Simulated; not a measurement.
# The energy per atom of Fe2O3 (R-3c)

A reference phase for chemical potentials: Fe2O3 (R-3c).

Program: an electronic-structure code. Level of theory: plane-wave PAW DFT, PBEsol; relaxation of a reference phase for chemical potentials; PAW set soft_1. Results are calculated unless marked as measured.

## 1. Starting point

Symmetry: R-3c, No. 167, trigonal system. The conventional cell has a = 5.092 Å, b = 5.092 Å, c = 13.774 Å, α = 90.00°, β = 90.00°, γ = 120.00°. Nearest to Fe lie 6 O at 1.97 to 2.12 Å. Nearest to O lie 4 Fe at 1.97 to 2.12 Å. Farther neighbours and most contacts between anions are not listed.

## 2. Reference phase

Cell and atoms are relaxed together, until forces and stress fall under their thresholds.

Input file pbesol/input.yaml:

```yaml
crystal:
  lattice:
    - [2.545951, 1.4699055, 4.5914326]
    - [-2.545951, 1.4699055, 4.5914326]
    - [0.0, -2.939811, 4.5914326]
  atoms:
    - { symbol: Fe, position: [0.85482283, 0.85482283, 0.85482283], spin: 4.0 }
    - { symbol: Fe, position: [0.64517717, 0.64517717, 0.64517717], spin: 4.0 }
    - { symbol: Fe, position: [0.14517717, 0.14517717, 0.14517717], spin: 4.0 }
    - { symbol: Fe, position: [0.35482283, 0.35482283, 0.35482283], spin: 4.0 }
    - { symbol: O, position: [0.44459909, 0.75, 0.05540091] }
    - { symbol: O, position: [0.05540091, 0.44459909, 0.75] }
    - { symbol: O, position: [0.25, 0.94459909, 0.55540091] }
    - { symbol: O, position: [0.94459909, 0.55540091, 0.25] }
    - { symbol: O, position: [0.55540091, 0.25, 0.94459909] }
    - { symbol: O, position: [0.75, 0.05540091, 0.44459909] }
magnetization:
  spin_polarized: true
basis:
  ecutwfc: 420
  xc_grid: 2
hamiltonian:
  xc: pbesol
  pseudopotentials: { kind: paw, paw: { folder: soft_1 }, xc_functional: pbe }
kpoints:
  mp_grid: { grid: [9, 9, 9] }
scf:
  occupations: { method: fermi_dirac, width: 0.05 }
  max_iter: 150
output:
  forces: true
  stress: true
relax:
  f_tol: 0.01
  max_steps: 60
  cell: {}
checkpoint:
  write: "../pbesol.run"
  compress: false
  write_wavefunctions: false
  write_every: 100000
```

On the command line:

```bash
dft run input.yaml --threads 4 --pin off --max-ram 6594MiB --backend cpu --events-out ev --progress --plain --runs-dir out
```

Numbers of over 12 decimals in the logs are rounded to 6 here.

Log:

```text
[... repeated set-up lines and file paths are left out, and long positions are rounded to six places ...]
Engine: dft, aarch64-unknown-linux-gnu
Pseudopotentials: kind: paw
Pseudopotential: Fe, paw, valence charge 16, recommended cutoff 420 eV (normal), soft_1/Fe.paw
Pseudopotential: O, paw, valence charge 6, recommended cutoff 420 eV (normal), soft_1/O.paw
Functional definition: PBEsol
  exchange = pbesol_x
  correlation = pbesol_c
Crystal: 10 atoms, lattice volume = 103.095 Å³
Basis set: ecut = 420 eV, 2049 PW (Γ), exchange–correlation on 80×80×80 points (8 copies of the dense FFT grid, shifted against one another)
Bands: 70, of which v1, the nominal top of the filled ones, is band 50 counted from 1 (49 counted from 0)
Symmetry: 12 space group operations
Space group: R-3c (ITA 167), of the structure as read, at distance tolerance 4.7e-5 Å
Magnetic group: BNS 167.103 (UNI 1333), of the structure as read, at distance tolerance 4.7e-5 Å
k-points: 85 of 729
Non-local potential: Fe, projectors of the file, l = 0: 3, l = 1: 2, l = 2: 3, l = 3: 1
Non-local potential: O, projectors of the file, l = 0: 2, l = 1: 2, l = 2: 1
PAW form: soft (Blöchl's): semilocal exchange-correlation on the pseudo side does not see the compensation charge
PAW frozen core: Fe, regenerated for the run's functional, and the local potential with it (the file was generated under x = pbe(κ = 0.804, μ = 0.219515), c = pbe(β = 0.066725))
PAW frozen core: O, regenerated for the run's functional, and the local potential with it (the file was generated under x = pbe(κ = 0.804, μ = 0.219515), c = pbe(β = 0.066725))
PAW one-centre angular grid: Fe, 590 points (default); XC on 64 Gauss nodes
PAW one-centre angular grid: O, 110 points (default); XC on 64 Gauss nodes
Initial density: superposition of atomic densities (chi_scale 0.1, normalization cell, long waves kept (reshape's long-wave potential 0.01 eV rms))
Starting moments: Σ|m| = 16 μB on 4 of 10 sites
Initial wavefunctions: pseudopotential atomic-orbital guess
Functional: x = pbesol(κ = 0.804, μ = 0.123457), c = pbesol(β = 0.046)
SCF iter   1: F=—  HF=-21155.085919 eV  |F-HF|=—  |Δ(HF+E_count)|=         —  Δρ=5.59e-2 (↑5.06e-2 ↓5.59e-2)  dr2=8.03e0  dr2_m=3.58e-1  M=15.392 μB ∫|m|=15.392 μB  β_m=0.30  ethr=3.10e-3  ⟨swp⟩=5.8  Hψ=39306  notcnv=0  defer=25
Mixer restart at iter 1: flushing history
preconditioner: auto → Kerker (q_TF=auto, 2.714 Å⁻¹)  [metal: Δε(μ)=0.002 eV  Ē_g=11.977 eV  σ=0.050 eV  W_gap=0.01  n_scr=32 (ndim 8)  ℏωp=30.2 eV  f_vac=0.000  D(μ)=12.25/eV (n_scr^D=174)]
spin=Collinear: Kerker preconditioning applied to the charge; magnetization (m = ρ↑ − ρ↓) channel mixes plain (no charge-response kernel on spin).
SCF iter   2: F=—  HF=-21155.588528 eV  |F-HF|=—  |Δ(HF+E_count)|=   5.03e-1  Δρ=2.74e-2 (↑2.55e-2 ↓2.74e-2)  dr2=1.52e0  dr2_m=2.32e-1  M=15.733 μB ∫|m|=15.733 μB  β_m=0.38  ethr=3.10e-3  ⟨swp⟩=2.9  Hψ=22003  notcnv=0  defer=1211
SCF iter   3: F=—  HF=-21155.953501 eV  |F-HF|=—  |Δ(HF+E_count)|=   3.65e-1  Δρ=1.60e-2 (↑1.37e-2 ↓1.60e-2)  dr2=4.73e-1  dr2_m=8.87e-2  M=15.711 μB ∫|m|=15.711 μB  β_m=0.64  ethr=1.52e-3  ⟨swp⟩=2.0  Hψ=15698  notcnv=0  defer=1208
SCF iter   4: F=—  HF=-21156.108380 eV  |F-HF|=—  |Δ(HF+E_count)|=   1.55e-1  Δρ=7.56e-3 (↑7.56e-3 ↓4.23e-3)  dr2=4.89e-2  dr2_m=2.36e-2  M=15.456 μB ∫|m|=15.457 μB  β_m=0.82  ethr=4.73e-4  ⟨swp⟩=2.9  Hψ=19449  notcnv=0  defer=1208
SCF iter   5: F=—  HF=-21156.127953 eV  |F-HF|=—  |Δ(HF+E_count)|=         —  Δρ=6.57e-3 (↑4.75e-3 ↓6.57e-3)  dr2=1.62e-2  dr2_m=2.74e-2  M=14.984 μB ∫|m|=14.987 μB  β_m=0.82  ethr=4.89e-5  ⟨swp⟩=3.1  Hψ=22592  notcnv=0  defer=1201
Mixer restart at iter 5: flushing history
SCF iter   6: F=—  HF=-21156.129201 eV  |F-HF|=—  |Δ(HF+E_count)|=   1.25e-3  Δρ=3.46e-3 (↑3.46e-3 ↓2.87e-3)  dr2=3.56e-3  dr2_m=8.45e-3  M=14.879 μB ∫|m|=14.883 μB  β_m=0.91  ethr=1.62e-5  ⟨swp⟩=2.0  Hψ=19705  notcnv=0  defer=1199
SCF iter   7: F=—  HF=-21156.132174 eV  |F-HF|=—  |Δ(HF+E_count)|=   2.97e-3  Δρ=1.99e-3 (↑1.91e-3 ↓1.99e-3)  dr2=1.15e-2  dr2_m=9.85e-5  M=14.792 μB ∫|m|=14.796 μB  β_m=0.72  ethr=3.56e-6  ⟨swp⟩=2.0  Hψ=22559  notcnv=0  defer=1199
SCF iter   8: F=—  HF=-21156.127205 eV  |F-HF|=—  |Δ(HF+E_count)|=   4.97e-3  Δρ=4.11e-4 (↑2.60e-4 ↓4.11e-4)  dr2=3.78e-4  dr2_m=2.36e-5  M=14.775 μB ∫|m|=14.778 μB  β_m=0.86  ethr=3.56e-6  ⟨swp⟩=2.0  Hψ=22378  notcnv=0  defer=1199
SCF iter   9: F=—  HF=-21156.127395 eV  |F-HF|=—  |Δ(HF+E_count)|=   1.90e-4  Δρ=3.58e-4 (↑2.82e-4 ↓3.58e-4)  dr2=1.14e-4  dr2_m=8.13e-5  M=14.804 μB ∫|m|=14.808 μB  β_m=0.93  ethr=3.78e-7  ⟨swp⟩=2.5  Hψ=18231  notcnv=0  defer=1199
SCF iter  10: F=—  HF=-21156.127397 eV  |F-HF|=—  |Δ(HF+E_count)|=   2.33e-6  Δρ=2.61e-4 (↑1.41e-4 ↓2.61e-4)  dr2=5.99e-5  dr2_m=2.90e-5  M=14.821 μB ∫|m|=14.824 μB  β_m=0.96  ethr=1.14e-7  ⟨swp⟩=2.0  Hψ=17362  notcnv=0  defer=1199
SCF iter  11: F=—  HF=-21156.127415 eV  |F-HF|=—  |Δ(HF+E_count)|=   1.82e-5  Δρ=8.91e-5 (↑3.00e-5 ↓8.91e-5)  dr2=1.23e-5  dr2_m=1.68e-6  M=14.814 μB ∫|m|=14.817 μB  β_m=0.93  ethr=5.99e-8  ⟨swp⟩=2.0  Hψ=15963  notcnv=0  defer=1199
SCF iter  12: F=—  HF=-21156.127415 eV  |F-HF|=—  |Δ(HF+E_count)|=   2.80e-7  Δρ=2.65e-5 (↑2.65e-5 ↓1.91e-5)  dr2=3.25e-7  dr2_m=4.19e-7  M=14.813 μB ∫|m|=14.816 μB  β_m=0.96  ethr=1.23e-8  ⟨swp⟩=2.0  Hψ=16406  notcnv=0  defer=1199
SCF iter  13: F=—  HF=-21156.127415 eV  |F-HF|=—  |Δ(HF+E_count)|=   1.64e-8  Δρ=5.68e-6 (↑5.03e-6 ↓5.68e-6)  dr2=8.49e-9  dr2_m=2.53e-8  M=14.813 μB ∫|m|=14.817 μB  β_m=0.98  ethr=3.25e-10  ⟨swp⟩=2.1  Hψ=17808  notcnv=0  defer=1199
SCF iter  14: F=-21156.127415 eV  HF=-21156.127415 eV  |F-HF|=5.60e-10  |Δ(HF+E_count)|=   1.99e-9  Δρ=2.19e-6 (↑2.05e-6 ↓2.19e-6)  dr2=1.66e-9  dr2_m=3.78e-9  M=14.813 μB ∫|m|=14.817 μB  ethr=8.49e-12  ⟨swp⟩=1.6  Hψ=32468  notcnv=0
SCF 1 converged in 14 iterations: F = -21156.127415 eV  dr2 = 1.66e-9
  greatest PAW one-centre occupation: 1.001 electrons in one spin orbital (limit 2), on the Fe atom at site 3 (counted from 0), in its partial waves of l = 1
relax step   1: F+E_penalty+E_count = -21156.12741490 eV  Δ(F+E_penalty+E_count) = +0.000e0 eV  max|allowed force component| = 7.328e-1 eV/Å  Δτ_max = 0.0000 Å  P = -14.020 GPa  Ω = 103.095 Å³  (14 SCF iters, dr2 threshold 1.00e-7 eV, accepted)
[... the SCF cycles and remarks between the steps are left out from here to the last step ...]
relax step   2: F+E_penalty+E_count = -21156.66394960 eV  Δ(F+E_penalty+E_count) = -5.365e-1 eV  max|allowed force component| = 7.753e-1 eV/Å  Δτ_max = 0.0432 Å  P = -13.952 GPa  Ω = 98.899 Å³  energy of the carried Pulay correction = +1.501e-2 eV  (10 SCF iters, dr2 threshold 1.00e-6 eV, accepted)
relax step   3: F+E_penalty+E_count = -21158.14680516 eV  Δ(F+E_penalty+E_count) = -1.483e0 eV  max|allowed force component| = 3.335e-1 eV/Å  Δτ_max = 0.1062 Å  P = -6.437 GPa  Ω = 86.330 Å³  energy of the carried Pulay correction = +6.397e-2 eV  (12 SCF iters, dr2 threshold 1.00e-6 eV, accepted)
relax step   4: F+E_penalty+E_count = -21157.22697446 eV  Δ(F+E_penalty+E_count) = +9.198e-1 eV  max|allowed force component| = 5.960e-1 eV/Å  Δτ_max = 0.0645 Å  P = +39.465 GPa  Ω = 75.916 Å³  energy of the carried Pulay correction = +1.098e-1 eV  (9 SCF iters, dr2 threshold 1.00e-6 eV, rejected (line search))
relax step   5: F+E_penalty+E_count = -21158.19627300 eV  Δ(F+E_penalty+E_count) = -4.947e-2 eV  max|allowed force component| = 2.432e-1 eV/Å  Δτ_max = 0.0249 Å  P = -1.415 GPa  Ω = 84.554 Å³  energy of the carried Pulay correction = +7.142e-2 eV  (14 SCF iters, accepted)
relax step   6: F+E_penalty+E_count = -21158.20285906 eV  Δ(F+E_penalty+E_count) = -6.586e-3 eV  max|allowed force component| = 1.956e-1 eV/Å  Δτ_max = 0.0254 Å  P = +1.870 GPa  Ω = 83.839 Å³  energy of the carried Pulay correction = +7.446e-2 eV  (8 SCF iters, dr2 threshold 1.00e-6 eV, accepted)
relax step   7: F+E_penalty+E_count = -21158.21202207 eV  Δ(F+E_penalty+E_count) = -9.163e-3 eV  max|allowed force component| = 4.491e-2 eV/Å  Δτ_max = 0.0143 Å  P = +0.108 GPa  Ω = 84.215 Å³  energy of the carried Pulay correction = +7.286e-2 eV  (7 SCF iters, dr2 threshold 1.00e-6 eV, accepted)
relax step   8: F+E_penalty+E_count = -21158.21202508 eV  Δ(F+E_penalty+E_count) = -3.007e-6 eV  max|allowed force component| = 2.451e-3 eV/Å  Δτ_max = 0.0032 Å  P = -0.113 GPa  Ω = 84.288 Å³  energy of the carried Pulay correction = +7.255e-2 eV  (8 SCF iters, dr2 threshold 1.26e-7 eV, accepted)
relax step   9: F+E_penalty+E_count = -21158.21217441 eV  Δ(F+E_penalty+E_count) = -1.493e-4 eV  max|allowed force component| = 2.257e-4 eV/Å  Δτ_max = 0.0001 Å  P = -0.002 GPa  Ω = 84.256 Å³  energy of the carried Pulay correction = +7.269e-2 eV  (7 SCF iters, dr2 threshold 3.66e-8 eV, accepted)
relax step  10: F+E_penalty+E_count = -21158.17990148 eV  Δ(F+E_penalty+E_count) = +3.227e-2 eV  max|allowed force component| = 6.278e-4 eV/Å  Δτ_max = 0.0000 Å  P = -0.577 GPa  Ω = 84.256 Å³  stress off target by 6.00e-1 GPa  SCF on the basis re-selected at this cell (its energy is not comparable with the rows above)  (11 SCF iters)
relax step  11: F+E_penalty+E_count = -21158.18095302 eV  Δ(F+E_penalty+E_count) = -1.052e-3 eV  max|allowed force component| = 5.382e-4 eV/Å  Δτ_max = 0.0004 Å  P = +0.009 GPa  Ω = 84.087 Å³  energy of the carried Pulay correction = +7.464e-4 eV  (7 SCF iters, dr2 threshold 8.99e-7 eV, accepted)
iter 1 solved again at ethr=5.50e-8 eV; its pass at ethr=3.10e-3 eV (dr2=5.50e-5 eV) is discarded
SCF iter   1: F=—  HF=-21158.180196 eV  |F-HF|=—  |Δ(HF+E_count)|=         —  Δρ=9.87e-6 (↑9.87e-6 ↓9.67e-6)  dr2=8.30e-8  dr2_m=2.55e-10  M=4.000 μB ∫|m|=4.072 μB  β_m=0.65  ethr=5.50e-8  ⟨swp⟩=3.9  Hψ=78694  notcnv=0
SCF iter   2: F=—  HF=-21158.180195 eV  |F-HF|=—  |Δ(HF+E_count)|=   1.12e-6  Δρ=3.73e-6 (↑3.73e-6 ↓3.66e-6)  dr2=1.48e-8  dr2_m=8.70e-11  M=4.000 μB ∫|m|=4.072 μB  β_m=0.64  ethr=8.30e-11  ⟨swp⟩=2.1  Hψ=20221  notcnv=0
SCF iter   3: F=—  HF=-21158.180195 eV  |F-HF|=—  |Δ(HF+E_count)|=   9.39e-9  Δρ=1.11e-6 (↑1.11e-6 ↓1.03e-6)  dr2=3.18e-9  dr2_m=6.06e-11  M=4.000 μB ∫|m|=4.072 μB  β_m=0.63  ethr=1.48e-11  ⟨swp⟩=2.5  Hψ=19621  notcnv=0
SCF iter   4: F=—  HF=-21158.180195 eV  |F-HF|=—  |Δ(HF+E_count)|=   1.74e-9  Δρ=8.65e-7 (↑6.57e-7 ↓8.65e-7)  dr2=2.70e-9  dr2_m=1.70e-11  M=4.000 μB ∫|m|=4.072 μB  β_m=0.82  ethr=3.18e-12  ⟨swp⟩=2.9  Hψ=20115  notcnv=0
SCF iter   5: F=—  HF=-21158.180195 eV  |F-HF|=—  |Δ(HF+E_count)|=   1.58e-9  Δρ=6.88e-7 (↑6.88e-7 ↓6.09e-7)  dr2=1.09e-9  dr2_m=7.50e-12  M=4.000 μB ∫|m|=4.072 μB  β_m=0.71  ethr=2.70e-12  ⟨swp⟩=2.0  Hψ=17466  notcnv=0
SCF iter   6: F=—  HF=-21158.180195 eV  |F-HF|=—  |Δ(HF+E_count)|=  2.66e-10  Δρ=3.61e-7 (↑3.61e-7 ↓3.17e-7)  dr2=2.68e-10  dr2_m=1.94e-12  M=4.000 μB ∫|m|=4.072 μB  β_m=0.86  ethr=1.09e-12  ⟨swp⟩=2.0  Hψ=16247  notcnv=0
SCF iter   7: F=—  HF=-21158.180195 eV  |F-HF|=—  |Δ(HF+E_count)|=  7.64e-11  Δρ=1.27e-7 (↑1.21e-7 ↓1.27e-7)  dr2=3.99e-11  dr2_m=5.45e-14  M=4.000 μB ∫|m|=4.072 μB  β_m=0.93  ethr=1.00e-12  ⟨swp⟩=1.0  Hψ=11900  notcnv=0
SCF iter   8: F=-21158.180195 eV  HF=-21158.180195 eV  |F-HF|=3.27e-11  |Δ(HF+E_count)|=  3.27e-11  Δρ=1.21e-7 (↑9.63e-8 ↓1.21e-7)  dr2=3.65e-11  dr2_m=1.69e-13  M=4.000 μB ∫|m|=4.072 μB  ethr=1.00e-12  ⟨swp⟩=3.0  Hψ=34211  notcnv=0
SCF 12 converged in 8 iterations: F = -21158.180195 eV  dr2 = 3.65e-11
relax step  12: F+E_penalty+E_count = -21158.18019519 eV  Δ(F+E_penalty+E_count) = +7.578e-4 eV  max|allowed force component| = 5.614e-4 eV/Å  Δτ_max = 0.0000 Å  P = -0.001 GPa  Ω = 84.087 Å³  stress off target by 9.70e-3 GPa  SCF on the basis re-selected at this cell (its energy is not comparable with the rows above)  (8 SCF iters)
basis re-selected at this cell: Δ(F+E_penalty+E_count) = +7.578e-4 eV, ΔP = -0.010 GPa vs the last step (what re-selecting the basis moved, of the pressure what is left beyond the Pulay correction that the steps carried, after the strain that the cell walked [...]
SCF converged after 8 iterations
Magnetization: 4.0004 μB (52.0002 up, 47.9998 down)
Absolute magnetization: 4.0744 μB (∫|ρ↑−ρ↓|, with the PAW one-centre terms)
Spin contamination: 0.0315 ħ² per cell (⟨S²⟩ above its minimum at these occupations)
Per-site moments (μB) at R_I (Å): [(0.853712, 0.770518), (0.853712, 0.770518), (0.853712, 0.770518), [... 7 left out ...]
Free energy (F): -21158.180195 eV
Harris-Foulkes:  -21158.180195 eV  (|F-HF|=3.27e-11)
Internal energy: -21158.108286 eV  (E = F + TS)
E sigma→0 (E₀):  -21158.144240 eV
Entropy (-TS):   -0.071909 eV (-7.191 meV/atom)
Fermi energy:    14.478826 eV
--- Per-component energies (eV) ---
  E_band       = -1017.246306
  E_kinetic    = 2329.888880
  E_local      = -11538.454386  (includes V_loc(G=0)·N_el)
  E_nonlocal   = 1478.339399
  E_hartree    = 4678.099216
  E_xc         = -862.976700
  E_vxc        = -1110.699501  (∫ρ·V_xc dr)
  E_paw        = -6331.426857  (= ΣΔE_a)
  E_vpaw       = -1532.520123  (= ΣTr[D̂ρ^β])
  E_aug_tail   = 0.000490  (compensation charges beyond the density's cutoff)
  E_ewald      = -10912.506864
  E_core_change = 0.928535  (= ΣΔE_core)
  E_smearing   = -0.071909  (= −TS)
  E_closure    = 0.000000  (closes the sum)
  Σ components = -21158.180195   (vs F -21158.180195, Δ=0.00e0)
--- Forces (eV/Å), atoms counted from 1 ---
  atom   1  Fe     0.00000000    -0.00000000    -0.00012548
  atom   2  Fe    -0.00000000     0.00000000     0.00012548
  atom   3  Fe    -0.00000000     0.00000000     0.00012548
  atom   4  Fe     0.00000000    -0.00000000    -0.00012548
  atom   5  O     -0.00028071    -0.00048620    -0.00000000
  atom   6  O      0.00056141    -0.00000000    -0.00000000
  atom   7  O      0.00028071    -0.00048620    -0.00000000
  atom   8  O     -0.00056141     0.00000000     0.00000000
  atom   9  O      0.00028071     0.00048620     0.00000000
  atom  10  O     -0.00028071     0.00048620     0.00000000
  max |Σ_I F_I| component: 1.15e-17 eV/Å
--- Stress (GPa, compression-positive) ---
        0.003415       0.000000      -0.000000
        0.000000       0.003415      -0.000000
       -0.000000      -0.000000      -0.009704
  P = ⅓ Tr σ = -0.0010 GPa (-0.010 kbar)
--- Relaxed structure (10 steps of the walk, 9 accepted, 2 SCFs on fresh bases) ---
  F+E_penalty+E_count = -21158.18019519 eV   max|allowed force component| = 5.614e-4 eV/Å   (the final SCF, on the basis selected at the relaxed cell)
  cell:  # Å, volume = 84.0869 Å³
    - [2.349378, 1.356414, 4.397767]
    - [-2.349378, 1.356414, 4.397767]
    - [0, -2.712828, 4.397767]
  atoms:
    - { symbol: Fe, position: [0.845367, 0.845367, 0.845367] }
    - { symbol: Fe, position: [0.654633, 0.654633, 0.654633] }
    - { symbol: Fe, position: [0.154633, 0.154633, 0.154633] }
    - { symbol: Fe, position: [0.345367, 0.345367, 0.345367] }
    - { symbol: O, position: [0.436072, 0.750000, 0.063928] }
    - { symbol: O, position: [0.063928, 0.436072, 0.75] }
    - { symbol: O, position: [0.250000, 0.936072, 0.563928] }
    - { symbol: O, position: [0.936072, 0.563928, 0.25] }
    - { symbol: O, position: [0.563928, 0.25, 0.936072] }
    - { symbol: O, position: [0.750000, 0.063928, 0.436072] }
```

Wall time 4 min (4 threads of Arm Neoverse V2, shared host); peak memory 1.1 GiB; 16 min of CPU time.

Relaxation path:

| step | energy less that of the first step (eV) | largest force component (eV/Å) | pressure (GPa) | volume (Å³) |
| --- | --- | --- | --- | --- |
| 1 | 0.0000 | 0.7328 | -14.02 | 103.10 |
| 2 | -0.5365 | 0.7753 | -13.95 | 98.90 |
| 3 | -2.0194 | 0.3335 | -6.44 | 86.33 |
| 4 | -1.0996 | 0.5960 | 39.47 | 75.92 |
| 5 | -2.0689 | 0.2432 | -1.42 | 84.55 |
| 6 | -2.0754 | 0.1956 | 1.87 | 83.84 |
| 7 | -2.0846 | 0.0449 | 0.11 | 84.22 |
| 8 | -2.0846 | 0.0025 | -0.11 | 84.29 |
| 9 | -2.0848 | 0.0002 | 0.00 | 84.26 |
| 10 | -2.0525 | 0.0006 | -0.58 | 84.26 |
| 11 | -2.0535 | 0.0005 | 0.01 | 84.09 |
| 12* | -2.0528 | 0.0006 | 0.00 | 84.09 |

Relaxation steps marked * repeat the geometry before them on a plane-wave basis chosen anew for their cell, so energy and pressure can jump there. The log counts 2 steps on a newly chosen plane-wave basis, not all of them marked here; energy and pressure can jump at such steps. Relaxation step 4 was tried and not accepted.

Forces are held to the 12 operations that the run works with; a distortion that breaks them can't arise in this run.

| conventional cell, symmetrised | before | after | change |
| --- | --- | --- | --- |
| a (Å) | 5.092 | 4.699 | -7.7 % |
| b (Å) | 5.092 | 4.699 | -7.7 % |
| c (Å) | 13.774 | 13.193 | -4.2 % |
| volume (Å³/atom) | 10.31 | 8.41 | -18.4 % |

The atoms that moved most (Å, as changes of fractional coordinates times the final cell):

| atom | dx | dy | dz | length |
| --- | --- | --- | --- | --- |
| Fe4 | 0.000 | 0.000 | -0.125 | 0.125 |
| Fe3 | 0.000 | 0.000 | 0.125 | 0.125 |
| Fe1 | 0.000 | 0.000 | -0.125 | 0.125 |
| Fe2 | 0.000 | 0.000 | 0.125 | 0.125 |
| O9 | 0.020 | 0.035 | 0.000 | 0.040 |
| O7 | 0.020 | -0.035 | 0.000 | 0.040 |
| O10 | -0.020 | 0.035 | 0.000 | 0.040 |
| O5 | -0.020 | -0.035 | 0.000 | 0.040 |

Final coordinates:

```xyz
10
Lattice="2.3494 1.3564 4.3978 -2.3494 1.3564 4.3978 0.0000 -2.7128 4.3978" Properties=species:S:1:pos:R:3 pbc="T T T"
Fe    0.0000    0.0000   11.1532
Fe    0.0000    0.0000    8.6368
Fe    0.0000    0.0000    2.0401
Fe    0.0000    0.0000    4.5565
O    -0.7375    1.4354    5.4972
O    -0.8743   -1.3564    5.4972
O    -1.6118    0.0790    7.6961
O     0.8743    1.3564    7.6961
O     0.7375   -1.4354    7.6961
O     1.6118   -0.0790    5.4972
```

Numbers from this step:

```yaml
total_moment: 4.000 μB
integral_of_the_absolute_spin_density: 4.074 μB
spin_contamination: 0.03148
energy_per_atom_on_the_program_s_zero: -2115.8144 eV
```

Site moment by atom:

| atom | site moment (μB) |
| --- | --- |
| Fe1 | 0.854 |
| Fe2 | 0.854 |
| Fe3 | 0.854 |
| Fe4 | 0.854 |
| O5 | 0.032 |
| O6 | 0.032 |
| O7 | 0.032 |
| O8 | 0.032 |
| O9 | 0.032 |
| O10 | 0.032 |

The relaxation ends with a largest force component of 5.6e-4 eV/Å and a pressure of 0.00 GPa.

## 3. What came out

- formation energy from Fe (bcc) and O (O2 molecule): -1.300 eV/atom
- volume per atom, start and end: 10.31 and 8.41 Å³
- cell vectors at the end, lengths: 5.167, 5.167, 5.167 Å
- total moment per atom: 0.40 μB

**Reading.** The cell shrank by 18.4 % in volume. First to last step the energy falls by 2.053 eV, across changes of basis; the largest move, 0.12 Å, is that of Fe4 and 3 other atoms alike. The energy per atom is on the program's own zero and has a meaning only in differences between runs alike. One magnetic start was tried, so a lower magnetic order may exist. More than half of the starting moments were lost and the cell shrank by over 8 % with them; a state of higher spin may be the true one.

[Logs are printed without paths, hosts, clocks, repeated set-up lines and the standing remarks that a program may print on its own settings, such as how far it seeks lower states.]

[Elemental Th, Pa, Ac and Ra were run at their measured lattice, without relaxation.]

[Hosts, paths, dates, database ids (printed as entryN), source tags and the programs' standing remarks are cut or masked in the printed files.]
